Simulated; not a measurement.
**Preparing AlPO4 (P3_121) as a host crystal**

Aim: the runs on the perfect crystal AlPO4 (P3_121) that a defect calculation needs first.

Main program and level: unnamed code; plane-wave PAW DFT, LDA; single point of the host's primitive cell on a dense mesh, in the first sound run; inputs show where later runs differ.

Report form: the programs' logs are mostly left out.

**1. The starting structure**

Symmetry: P3_121, No. 152, trigonal system. The conventional cell has a = 4.886 Å, b = 4.886 Å, c = 10.848 Å, α = 90.00°, β = 90.00°, γ = 120.00°. Nearest to Al lie 4 O at 1.73 to 1.74 Å. P has 4 O at 1.53 Å nearest. O has 1 P at 1.53 Å and 1 Al at 1.74 Å nearest. Nearest to O lie 1 P at 1.53 Å and 1 Al at 1.73 Å. Farther neighbours and most contacts between anions are not listed.

**2. Primitive cell on a dense mesh**

A dense mesh gives the host's converged energy, against which the supercell's sampling is tested.

File dense/input.yaml:

```yaml
crystal:
  lattice:
    - [4.8855066496, 2.85e-08, 0.0]
    - [-2.4427533495, 4.2309728546, 0.0]
    - [0.0, 0.0, 10.8476366145]
  atoms:
    - { symbol: Al, position: [0.4614572625, 0.0, 0.3333333333] }
    - { symbol: Al, position: [0.0, 0.4614572625, 0.6666666667] }
    - { symbol: Al, position: [0.5385427375, 0.5385427375, 0.0] }
    - { symbol: P, position: [0.4605629461, 0.0, 0.8333333333] }
    - { symbol: P, position: [0.0, 0.4605629461, 0.1666666667] }
    - { symbol: P, position: [0.5394370539, 0.5394370539, 0.5] }
    - { symbol: O, position: [0.2663205625, 0.4109556809, 0.1197085146] }
    - { symbol: O, position: [0.5890443191, 0.8553648816, 0.4530418479] }
    - { symbol: O, position: [0.1446351184, 0.7336794375, 0.7863751813] }
    - { symbol: O, position: [0.8553648816, 0.5890443191, 0.5469581521] }
    - { symbol: O, position: [0.7336794375, 0.1446351184, 0.2136248187] }
    - { symbol: O, position: [0.4109556809, 0.2663205625, 0.8802914854] }
    - { symbol: O, position: [0.4149921099, 0.3010531199, 0.3942738334] }
    - { symbol: O, position: [0.6989468801, 0.11393899, 0.7276071667] }
    - { symbol: O, position: [0.88606101, 0.5850078901, 0.0609405] }
    - { symbol: O, position: [0.11393899, 0.6989468801, 0.2723928333] }
    - { symbol: O, position: [0.5850078901, 0.88606101, 0.9390595] }
    - { symbol: O, position: [0.3010531199, 0.4149921099, 0.6057261666] }
basis:
  ecutwfc: 420
  xc_grid: 2
hamiltonian:
  xc: lda
kpoints:
  mp_grid: { grid: [7, 7, 3] }
scf:
  occupations: { method: fermi_dirac, width: 0.01 }
  max_iter: 80
```

Run with:

```
$ dft run input.yaml --threads 4 --pin off --max-ram 7536MiB --backend cpu --events-out ev --progress --plain --runs-dir out
```

It took 3.4 s on 4 threads of AMD EPYC 9R14 (Zen 4), shared host; peak memory 0.73 GiB.

**3. Self-consistent run**

This step: plane-wave PAW DFT, LDA; single point of the defect-free supercell, a test of its k-points.

System of this step: AlPO4 (P3_121). The cell holds 108 atoms: 18 Al, 18 P and 72 O. Cell: a = 9.771 Å, b = 14.657 Å, c = 10.848 Å, α = 90.0°, β = 90.0°, γ = 120.0°.

File pristine.sampling/input.yaml:

```yaml
crystal:
  lattice:
    - [9.7710132992, 5.71e-08, 0.0]
    - [-7.3282600485, 12.6929185639, 0.0]
    - [0.0, 0.0, 10.8476366145]
  atoms:
    - { symbol: Al, position: [0.2307286312, 0.0, 0.3333333333] }
    - { symbol: Al, position: [0.0, 0.1538190875, 0.6666666667] }
    - { symbol: Al, position: [0.2692713688, 0.1795142458, 0.0] }
    - { symbol: P, position: [0.230281473, 0.0, 0.8333333333] }
    - { symbol: P, position: [0.0, 0.153520982, 0.1666666667] }
    - { symbol: P, position: [0.269718527, 0.1798123513, 0.5] }
    - { symbol: O, position: [0.1331602813, 0.136985227, 0.1197085146] }
    - { symbol: O, position: [0.2945221596, 0.2851216272, 0.4530418479] }
    - { symbol: O, position: [0.0723175592, 0.2445598125, 0.7863751813] }
    - { symbol: O, position: [0.4276824408, 0.1963481064, 0.5469581521] }
    - { symbol: O, position: [0.3668397188, 0.0482117061, 0.2136248187] }
    - { symbol: O, position: [0.2054778404, 0.0887735208, 0.8802914854] }
    - { symbol: O, position: [0.207496055, 0.10035104, 0.3942738334] }
    - { symbol: O, position: [0.34947344, 0.0379796633, 0.7276071667] }
    - { symbol: O, position: [0.443030505, 0.19500263, 0.0609405] }
    - { symbol: O, position: [0.056969495, 0.2329822934, 0.2723928333] }
    - { symbol: O, position: [0.292503945, 0.29535367, 0.9390595] }
    - { symbol: O, position: [0.15052656, 0.1383307033, 0.6057261666] }
    - { symbol: Al, position: [0.2307286312, 0.3333333333, 0.3333333333] }
    - { symbol: Al, position: [0.0, 0.4871524208, 0.6666666667] }
    - { symbol: Al, position: [0.2692713688, 0.5128475792, 0.0] }
    - { symbol: P, position: [0.230281473, 0.3333333333, 0.8333333333] }
    - { symbol: P, position: [0.0, 0.4868543154, 0.1666666667] }
    - { symbol: P, position: [0.269718527, 0.5131456846, 0.5] }
    - { symbol: O, position: [0.1331602813, 0.4703185603, 0.1197085146] }
    - { symbol: O, position: [0.2945221596, 0.6184549605, 0.4530418479] }
    - { symbol: O, position: [0.0723175592, 0.5778931458, 0.7863751813] }
    - { symbol: O, position: [0.4276824408, 0.5296814397, 0.5469581521] }
    - { symbol: O, position: [0.3668397188, 0.3815450395, 0.2136248187] }
    - { symbol: O, position: [0.2054778404, 0.4221068542, 0.8802914854] }
[... 72 atom lines left out ...]
    - { symbol: O, position: [0.707496055, 0.7670177066, 0.3942738334] }
    - { symbol: O, position: [0.84947344, 0.70464633, 0.7276071667] }
    - { symbol: O, position: [0.943030505, 0.8616692967, 0.0609405] }
    - { symbol: O, position: [0.556969495, 0.89964896, 0.2723928333] }
    - { symbol: O, position: [0.792503945, 0.9620203367, 0.9390595] }
    - { symbol: O, position: [0.65052656, 0.80499737, 0.6057261666] }
basis:
  ecutwfc: 420
  xc_grid: 2
hamiltonian:
  xc: lda
kpoints:
  mp_grid: { grid: [1, 1, 1] }
scf:
  occupations: { method: fermi_dirac, width: 0.01 }
  max_iter: 80
```

The job ended after 6.7 s (4 threads; peak memory 1.7 GiB).

This step gave:

| Item | Value |
| --- | --- |
| energy over dense mesh | 2.67e-4 eV/atom |

**4. Defect free supercell relaxed from its symmetric sites**

This cell, the one that will hold the defects, is built from the relaxed host. Its coarser k-points can move the atoms a little, so it is relaxed from the symmetric sites, as the reference for the test of stability.

This step: plane-wave PAW DFT, LDA; relaxation of the defect-free supercell from its symmetric sites.

pristine.symmetric/input.yaml, as its differences from pristine.sampling/input.yaml of step 3:

```diff
@@ -53 +53,12 @@
   max_iter: 80
+output:
+  forces: true
+relax:
+  f_tol: 0.01
+  max_steps: 60
+  escape_saddle: false
+checkpoint:
+  write: "../pristine.symmetric.run"
+  compress: false
+  write_wavefunctions: false
+  write_every: 100000
```

The job ended after 10 s (4 threads; peak memory 1.7 GiB).

No atom moved by 0.005 Å in the relaxation.

**5. Defect free supercell relaxed from displaced atoms**

This step: plane-wave PAW DFT, LDA; relaxation of the defect-free supercell from random displacements, a test of the host's stability.

pristine.rattled/input.yaml, as its differences from pristine.symmetric/input.yaml of step 4:

```diff
@@ -57,6 +57,6 @@
   f_tol: 0.01
-  max_steps: 60
-  escape_saddle: false
+  max_steps: 120
+  random_displacement: { amplitude: 0.08, seed: 57 }
 checkpoint:
-  write: "../pristine.symmetric.run"
+  write: "../pristine.rattled.run"
   compress: false
```

Run time: 29 s. Hardware: 4 threads; peak memory 1.7 GiB; 1.8 min of CPU time.

Relaxation path:

```
step  energy less that of the first step (eV)  largest force component (eV/Å)
   1                                   0.0000                          8.4655
   2                                  -7.3286                          4.7369
   3                                 -12.5121                          0.1035
   4                                 -12.5296                          0.0085
   5                                 -12.5296                          0.0085
```

The atoms that moved most (Å, from the sites as typed, ahead of the random displacement, the mean shift of all atoms taken out):

```csv
atom,dx,dy,dz,length
O106,-0.008,0.011,-0.007,0.015
O45,-0.009,0.005,-0.007,0.012
O63,0.010,-0.006,0.004,0.012
O103,-0.010,-0.006,-0.001,0.012
O67,0.008,0.008,-0.004,0.012
O53,-0.009,-0.006,-0.002,0.011
O13,0.008,0.007,-0.002,0.011
O64,-0.003,0.008,0.007,0.011
```

The relaxation ends 116 meV an atom lower than the displaced start, with a largest force component of 0.0085 eV/Å.

**6. What came out**

```
supercell relaxed in its symmetry less the displaced and relaxed one : 0.000 eV
energy an atom at the zone centre alone less that on the dense mesh  : 0.000 eV
```

What this shows: Step 5: The energy fell by 12.530 eV from the randomly displaced start; against the sites as typed, O106 ends farthest off, by 0.02 Å, once the mean shift is taken out. The displaced cell ends within 0.01 eV of the symmetric one relaxed in its symmetry, so no lower structure shows in this supercell. All at zero temperature.

[Logs are printed without paths, hosts, clocks, repeated set-up lines and the standing remarks that a program may print on its own settings, such as how far it seeks lower states.]

[Hosts, paths, dates, database ids (printed as entryN), source tags and the programs' standing remarks are cut or masked in the printed files.]

[Runs of the host that timed out are not shown.]

[For some hosts the program warned that the k-mesh of the response run may be too coarse for force constants and the static dielectric constant; such warnings are not always shown.]
